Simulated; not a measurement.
**Quasiparticle gap of WS2 (2H monolayer)**

How far does one-shot GW move the LDA gap of WS2 (2H monolayer)?

Program: an electronic-structure code. Level of theory: LDA, then G0W0 on it, plane waves, PAW. Results are calculated unless marked as measured.

**Experimental background.**

- Gap 2.238 ± 0.003 eV: free-particle direct gap at K; magneto-absorption of Rydberg excitons; 4 K; monolayer (exfoliated monolayer encapsulated in hBN) (“Revealing exciton masses and dielectric properties of monolayer semiconductors with high magnetic fields”, 2019, pmc:6744484).

- Gap 2.14 eV: transport (quasiparticle) gap of monolayer from electron and hole threshold voltage difference; ionic liquid gated FET transport; 240 K; monolayer (exfoliated monolayer on SiO2/Si covered by DEME-TFSI ionic liquid) (“Mono- and Bilayer WS2 Light-Emitting Transistors”, 2014, arxiv:1403.7551).

- Gap 2.051 eV: optical gap, A exciton from PL extrapolated to 0 K; photoluminescence, Varshni extrapolation; 0 K; monolayer (encapsulated by h-BN and graphene) (“Spectroscopic studies of atomic defects and bandgap renormalization in semiconducting monolayer transition metal dichalcogenides”, 2019, arxiv:1910.14206).

- Gap 2.73 eV: single-particle (quasiparticle) direct gap at K; two-photon photoluminescence excitation; monolayer (mechanically exfoliated monolayer) (“Exciton Binding Energy of Monolayer WS2”, 2014, arxiv:1403.5108).

- Gap 1.96 eV: optical gap, exciton emission peak from PL; photoluminescence, 532 nm; 300 K; monolayer (CVD-grown monolayer) on SiO2/Si (“Enhancing and controlling valley magnetic response in MoS2/WS2 heterostructures by all-optical route”, 2019, pmc:6748949).

This is a selection; 30 further reports are not listed.

Most raw output is cut from this account.

### Step 1. Starting point

The cell holds 3 atoms: 1 W and 2 S. Its edges and angles: a = 3.185 Å, b = 3.185 Å, c = 33.500 Å, α = 90.0°, β = 90.0°, γ = 120.0°. It derives from S2W1. Vacuum lies along c.

Coordinates:

```cif
data_structure
_symmetry_space_group_name_H-M 'P 1'
_symmetry_Int_Tables_number 1
_cell_length_a 3.1850
_cell_length_b 3.1850
_cell_length_c 33.5000
_cell_angle_alpha 90.000
_cell_angle_beta 90.000
_cell_angle_gamma 120.000
_cell_volume 294.30
loop_
_atom_site_label
_atom_site_type_symbol
_atom_site_fract_x
_atom_site_fract_y
_atom_site_fract_z
_atom_site_occupancy
W1 W 0.33333 0.66667 0.50000 1
S2 S 0.66667 0.33333 0.54687 1
S3 S 0.66667 0.33333 0.45313 1
```

The start is a generated structure, not a measured one. Spin-orbit coupling is left out unless a step names it. The Coulomb interaction is cut off across the vacuum.

### Step 2. Relaxing the structure

Gaps follow bond lengths, so the structure is brought to rest first.

This step: DFT, LDA, plane waves, PAW; PAW set soft_1.

input.yaml

```yaml
crystal:
  lattice:
    - [3.185, 0.0, 0.0]
    - [-1.5925, 2.7582909111, 0.0]
    - [0.0, 0.0, 33.5]
  atoms:
    - { symbol: W, position: [0.3333333333, 0.6666666667, 0.5] }
    - { symbol: S, position: [0.6666666667, 0.3333333333, 0.5468656717] }
    - { symbol: S, position: [0.6666666667, 0.3333333333, 0.4531343283] }
  periodic: [true, true, false]
kpoints:
  mp_grid: { grid: [9, 9, 1] }
hamiltonian:
  xc: lda
  pseudopotentials: { kind: paw, paw: { folder: soft_1 }, xc_functional: pbe }
scf:
  occupations: { method: fermi_dirac, width: 0.02 }
relax:
  f_tol: 0.01
  max_steps: 100
  cell: {}
```

Started as:

```sh
> dft run input.yaml --threads 2 --pin off --max-ram 92160MiB --backend cuda --events-out ev --progress --plain --runs-dir out --devices 1 --max-vram 13GiB
```

Wall time 9.1 s (1 × NVIDIA H100 80GB HBM3 (shared by 6 runs) with 2 threads of AMD EPYC 7R13 (Zen 3), shared host); peak memory 0.94 GiB; 7.6 s of CPU time.

Relaxation path:

| step | energy less that of the first step (eV) | largest force component (eV/Å) | volume (Å³) |
| --- | --- | --- | --- |
| 1 | 0.0000 | 0.6124 | 294.30 |
| 2 | -0.0528 | 0.1415 | 281.20 |
| 3 | -0.0551 | 0.0109 | 283.62 |
| 4 | -0.0552 | 0.0034 | 283.44 |
| 5* | -0.0545 | 0.0036 | 283.44 |

Relaxation steps marked * repeat the geometry before them on a plane-wave basis chosen anew for their cell, so energy and pressure can jump there.

Forces are held to the 12 operations that the run works with; a distortion that breaks them can't arise in this run.

| cell as run | before | after | change |
| --- | --- | --- | --- |
| a (Å) | 3.185 | 3.126 | -1.9 % |
| b (Å) | 3.185 | 3.126 | -1.9 % |

Final coordinates:

```xyz
3
Lattice="3.1257 0.0000 0.0000 -1.5628 2.7069 0.0000 0.0000 0.0000 33.5000" Properties=species:S:1:pos:R:3
W     0.0000    1.8046   16.7500
S     1.5628    0.9023   18.3104
S     1.5628    0.9023   15.1896
```

### Step 3. The LDA band structure

Levels along a band path, at the cheap level, show where the edges lie and whether the meshes to come will hold them.

The cell differs from the one that the last finished run ended in (c 33.500 → 29.400 Å).

input.yaml

```yaml
crystal:
  lattice:
    - [3.1256831857, 0.0, 0.0]
    - [-1.5628415929, 2.706921043, 0.0]
    - [0.0, 0.0, 29.4]
  atoms:
    - { symbol: W, position: [0.3333333333, 0.6666666667, 0.5] }
    - { symbol: S, position: [0.6666666667, 0.3333333333, 0.5530747806] }
    - { symbol: S, position: [0.6666666667, 0.3333333333, 0.4469252194] }
  periodic: [true, true, false]
kpoints:
  mp_grid: { grid: [9, 9, 1] }
  band_path:
    path:
      - [0, 0, 0]
      - [0.5, 0, 0]
      - [0.3333333333333, 0.3333333333333, 0]
      - [0, 0, 0]
    npoints: 10
hamiltonian:
  xc: lda
  pseudopotentials: { kind: paw, paw: { folder: soft_1 }, xc_functional: pbe }
scf:
  occupations: { method: fermi_dirac, width: 0.02 }
  n_extra_bands: 5
output:
  eigenvalues: true
  forces: true
  stress: true
  write_density: true
  write_potential: true
  elf: true
  volumetric_format: npy
```

Run time: 8.8 s. Hardware: 1 × NVIDIA H100 80GB HBM3 (shared by 6 runs) with 2 threads; peak memory 0.93 GiB.

Numbers from this step:

| Quantity | Value |
| --- | --- |
| filled bands | 13 |
| gap | 1.987 eV |
| valence top at | K |
| conduction bottom at | K |
| least direct gap | 1.987 eV |
| cell height | 29.40 Å |
| thickness between outer atoms | 3.121 Å |
| ionisation potential (top face) | 5.945 eV |
| electron affinity (top face) | 3.958 eV |

The gap is direct, at (0.333, 0.333, 0.000).

Electronic bands along the path, in eV, zero at the top of the highest nominally filled band:

| point | band 10 | band 11 | band 12 | band 13 | band 14 | band 15 | band 16 | band 17 |
| --- | --- | --- | --- | --- | --- | --- | --- | --- |
| Γ | -2.20 | -1.56 | -1.56 | -0.15 | 3.05 | 3.05 | 3.25 | 3.25 |
| halfway | -2.69 | -1.94 | -1.63 | -0.93 | 2.32 | 2.70 | 3.28 | 4.33 |
| M | -3.46 | -2.15 | -1.12 | -0.92 | 3.07 | 3.48 | 4.09 | 4.95 |
| halfway | -3.51 | -2.77 | -2.15 | -0.43 | 2.73 | 3.78 | 3.87 | 4.97 |
| K | -3.86 | -3.30 | -2.38 | 0.00 | 1.99 | 3.30 | 4.24 | 5.89 |
| halfway | -3.54 | -2.25 | -1.29 | -0.89 | 2.02 | 2.93 | 3.08 | 4.78 |
| Γ | -2.20 | -1.56 | -1.56 | -0.15 | 3.05 | 3.05 | 3.25 | 3.25 |

Valence density in the ca plane at fractional y = 0.333, with atoms of S within 0.2 Å of it. It is the smooth field of the valence electrons, not physical close to the nuclei.

Ten even steps from '0' (0.0 e/Å³) to '9' (1.1 e/Å³), each cell a mean:
```
00000000000000000136875333468752000000000000
00000000000000000279797423598895100000000000
00000000000000000398278423694496100000000000
00000000000000000269897423599884100000000000
00000000000000000135765333467642000000000000
00000000000000000011233466332210000000000000
00000000000000000001122587321100000000000000
00000000000000000012333455333210000000000000
```
Columns run along c (16.0 Å, from fractional 0.20 to 0.75 of the cell), rows up along a (3.1 Å). Atoms in or near the plane, at fractional coordinates: S at (0.55, 0.67), S at (0.45, 0.67).

ELF in the ca plane at fractional y = 0.333, with atoms of S within 0.2 Å of it. It is the smooth field of the valence electrons, not physical close to the nuclei.

Values, 5 rows by 16 columns, each cell a mean:
```
0.00 0.00 0.00 0.00 0.02 0.34 0.83 0.71 0.46 0.46 0.71 0.83 0.34 0.02 0.00 0.00
0.00 0.00 0.00 0.00 0.04 0.53 0.91 0.22 0.49 0.49 0.22 0.91 0.53 0.04 0.00 0.00
0.00 0.00 0.00 0.00 0.02 0.35 0.83 0.69 0.46 0.46 0.69 0.83 0.35 0.02 0.00 0.00
0.00 0.00 0.00 0.00 0.00 0.04 0.26 0.44 0.27 0.27 0.44 0.26 0.04 0.00 0.00 0.00
0.00 0.00 0.00 0.00 0.00 0.04 0.24 0.42 0.26 0.26 0.42 0.24 0.04 0.00 0.00 0.00
```
Columns run along c (16.0 Å, from fractional 0.20 to 0.75 of the cell), rows up along a (3.1 Å). Atoms in or near the plane, at fractional coordinates: S at (0.55, 0.67), S at (0.45, 0.67).

### Step 4. The quasiparticle correction

G0W0 replaces the xc potential by the self-energy, built once from these orbitals. Only a window of levels is corrected, while the sums run over the empty bands that the input names. This step takes PAW set soft_1 files.

This step: G0W0 on LDA, plane waves, PAW; PAW set soft_1.

input.yaml, the sections that differ from step 3:

```yaml
kpoints:
  mp_grid: { grid: [9, 9, 1] }
scf:
  occupations: { method: fixed }
  convergence: { dr2_threshold: 1.0e-10 }
gw:
  n_empty_bands: 366
  ecut_chi: 75.0
  qp_bands: [v2, c2]
  qp_kpoints: band_edges
  screening: { model: contour_deformation }
# crystal, hamiltonian: as in step 3
# output: removed
```

Wall time 42 s (1 × NVIDIA H100 80GB HBM3 (shared by 6 runs) with 2 threads); peak memory 1.7 GiB; 61 s of CPU time.

Numbers from this step:

```
bands summed                                 : 379
plane waves in the screening matrix          : 353
q-points in the mesh                         : 81
G0W0 gap on the mesh                         : 2.850 eV
k of the valence top                         : 0.3333, 0.3333, 0
k of the conduction bottom                   : 0.3333, 0.3333, 0
starting gap on the mesh                     : 1.987 eV
Z at the valence top                         : 0.7480
Z at the conduction bottom                   : 0.7495
least direct G0W0 gap on the computed points : 2.850 eV
```

The gap on the mesh goes from 1.99 eV to 2.85 eV, a correction of +0.86 eV. Between the two edge states, bare exchange in place of the xc potential would open the gap by 4.84 eV, and correlation takes back 3.98 eV.

Limits: finite bands, cutoff and mesh; coarse mesh for a sheet; no spin-orbit coupling. v1 is the top filled band, c1 the lowest empty one. The levels before and after the correction (eV, zero at the valence-band top of each column):

|  | conduction bottom | valence top |
| --- | --- | --- |
| Kohn-Sham | 1.99 | 0.00 |
| G0W0 | 2.85 | 0.00 |

|  | level | occupation | energy (eV) |
| --- | --- | --- | --- |
| Kohn-Sham | (0.333 0.333 0) v2 | 2 | -2.379 |
| Kohn-Sham | (0.333 0.333 0) v1 | 2 | 0.000 |
| Kohn-Sham | (0.333 0.333 0) c1 | 0 | 1.987 |
| Kohn-Sham | (0.333 0.333 0) c2 | 0 | 3.298 |
| G0W0 | (0.333 0.333 0) v2 | 2 | -2.749 |
| G0W0 | (0.333 0.333 0) v1 | 2 | 0.000 |
| G0W0 | (0.333 0.333 0) c1 | 0 | 2.850 |
| G0W0 | (0.333 0.333 0) c2 | 0 | 4.164 |

The parts of the quasiparticle energy at the two band edges (eV; QP = start + Σx + Σc − Vxc):

| run | edge | start | Σx | Σc | Vxc | Z | QP |
| --- | --- | --- | --- | --- | --- | --- | --- |
| G0W0 | valence top | -5.94 | -18.90 | 0.43 | -18.53 | 0.75 | -5.88 |
| G0W0 | conduction bottom | -3.96 | -15.86 | -3.54 | -20.33 | 0.75 | -3.03 |

### Step 5. Spin-orbit coupling

The many-body steps leave out spin-orbit coupling, so its effect is taken from a two-component run, with twice the bands.

This step: DFT, LDA with spin-orbit coupling, plane waves, PAW; PAW set soft_1.

input.yaml

```yaml
crystal:
  lattice:
    - [3.1256831857, 0.0, 0.0]
    - [-1.5628415929, 2.706921043, 0.0]
    - [0.0, 0.0, 29.4]
  atoms:
    - { symbol: W, position: [0.3333333333, 0.6666666667, 0.5] }
    - { symbol: S, position: [0.6666666667, 0.3333333333, 0.5530747806] }
    - { symbol: S, position: [0.6666666667, 0.3333333333, 0.4469252194] }
  periodic: [true, true, false]
kpoints:
  mp_grid: { grid: [9, 9, 1] }
  band_path:
    path: [[0.0, 0.0, 0.0], [0.5, 0.0, 0.0], [0.3333333333, 0.3333333333, 0.0]]
    npoints: 1
hamiltonian:
  xc: lda
  pseudopotentials: { kind: paw_fr, paw: { folder: soft_1 }, xc_functional: pbe }
scf:
  occupations: { method: fixed }
  n_extra_bands: 10
magnetization:
  noncollinear: true
  spin_orbit: true
output:
  eigenvalues: true
  forces: true
  stress: true
  write_density: true
  write_potential: true
  elf: true
  volumetric_format: npy
```

Elapsed: 7.3 s, on 1 × NVIDIA H100 80GB HBM3 (shared by 6 runs) with 2 threads; peak memory 1 GiB.

Numbers from this step:

| Quantity | Value |
| --- | --- |
| gap | 1.728 eV |
| valence top at | K |
| conduction bottom at | K |
| least direct gap | 1.728 eV |
| cell height | 29.40 Å |
| thickness between outer atoms | 3.121 Å |
| ionisation potential (top face) | 5.727 eV |
| electron affinity (top face) | 4.000 eV |

The gap stands −0.26 eV against LDA.

With spin-orbit coupling the LDA gap goes from 1.987 eV to 1.728 eV, a change of −0.259 eV, read at the same corners and edge points and on the mesh. Added to the G0W0 gap, 2.850 eV, it gives 2.591 eV.

### Step 6. What came out

```yaml
lda_gap: 1.99 eV, direct
g0w0_gap_on_the_mesh: 2.85 eV, from k = (0.333, 0.333, 0.000) to k = (0.333, 0.333, 0.000)
with_the_spin_orbit_change: 2.59 eV
gw_settings: 9×9×1 mesh, 366 empty bands, screening to 75 eV, PAW set soft_1 files
known_limits: not at the basis limit; coarse mesh for a sheet
```

G0W0 changes the gap by +0.86 eV, from 1.99 eV to 2.85 eV on the mesh: the valence edge shifts by +0.06 eV and the conduction edge by +0.92 eV on the run's own scale; in a sheet such absolute shifts are far from their band limit. Z is 0.75 and 0.75 at the edges, as usual for well-defined quasiparticles. The GW step took 42 s, about 4.8 times the 8.8 s of the LDA step. Bands and cutoff are finite, so the gap is not at the basis limit. The miss can reach some tenths of an eV and take either sign; the mesh is an error of its own. Against experiment, by G0W0@LDA with the spin-orbit change: the direct gap of 2.59 eV lies +0.35 eV from the measured 2.238 ± 0.003 eV (electronic, 4 K, encapsulated, 2019); the gap of 2.59 eV lies +0.45 eV from the measured 2.14 eV (transport, 240 K, 2014); the direct gap of 2.59 eV lies +0.54 eV from the measured 2.051 eV (exciton, 0 K, encapsulated, 2019); the direct gap of 2.59 eV lies −0.14 eV from the measured 2.73 eV (electronic, 2014); the direct gap of 2.59 eV lies +0.63 eV from the measured 1.96 eV (exciton, 300 K, on SiO2/Si, 2019). An exciton line or allowed optical edge lies below the quasiparticle gap by the binding energy; a forbidden edge can push the onset above it. The computed sheet is free-standing; a substrate or cover screens it further and lowers both gap and binding, while the exciton line moves little. The calculation has static nuclei and no excitons; a measured gap holds zero-point and thermal motion, which mostly lowers it. The mesh in the plane is coarse for a sheet; gap and any exciton binding can still move on denser ones.

[Paths, hosts, dates, memory and timing lines, banners, echoed tables and standing remarks are left out of the program output.]

[Logs are printed without paths, hosts, clocks, repeated set-up lines and the standing remarks that a program may print on its own settings, such as how far it seeks lower states.]

[Runs of the session that timed out or met a known fault of the program may be left out.]

[Cells called generated may have been cut or substituted from an entry of the Crystallography Open Database or the Materials Project.]

[Hosts, paths, dates, database ids (printed as entryN), source tags and the programs' standing remarks are cut or masked in the printed files.]
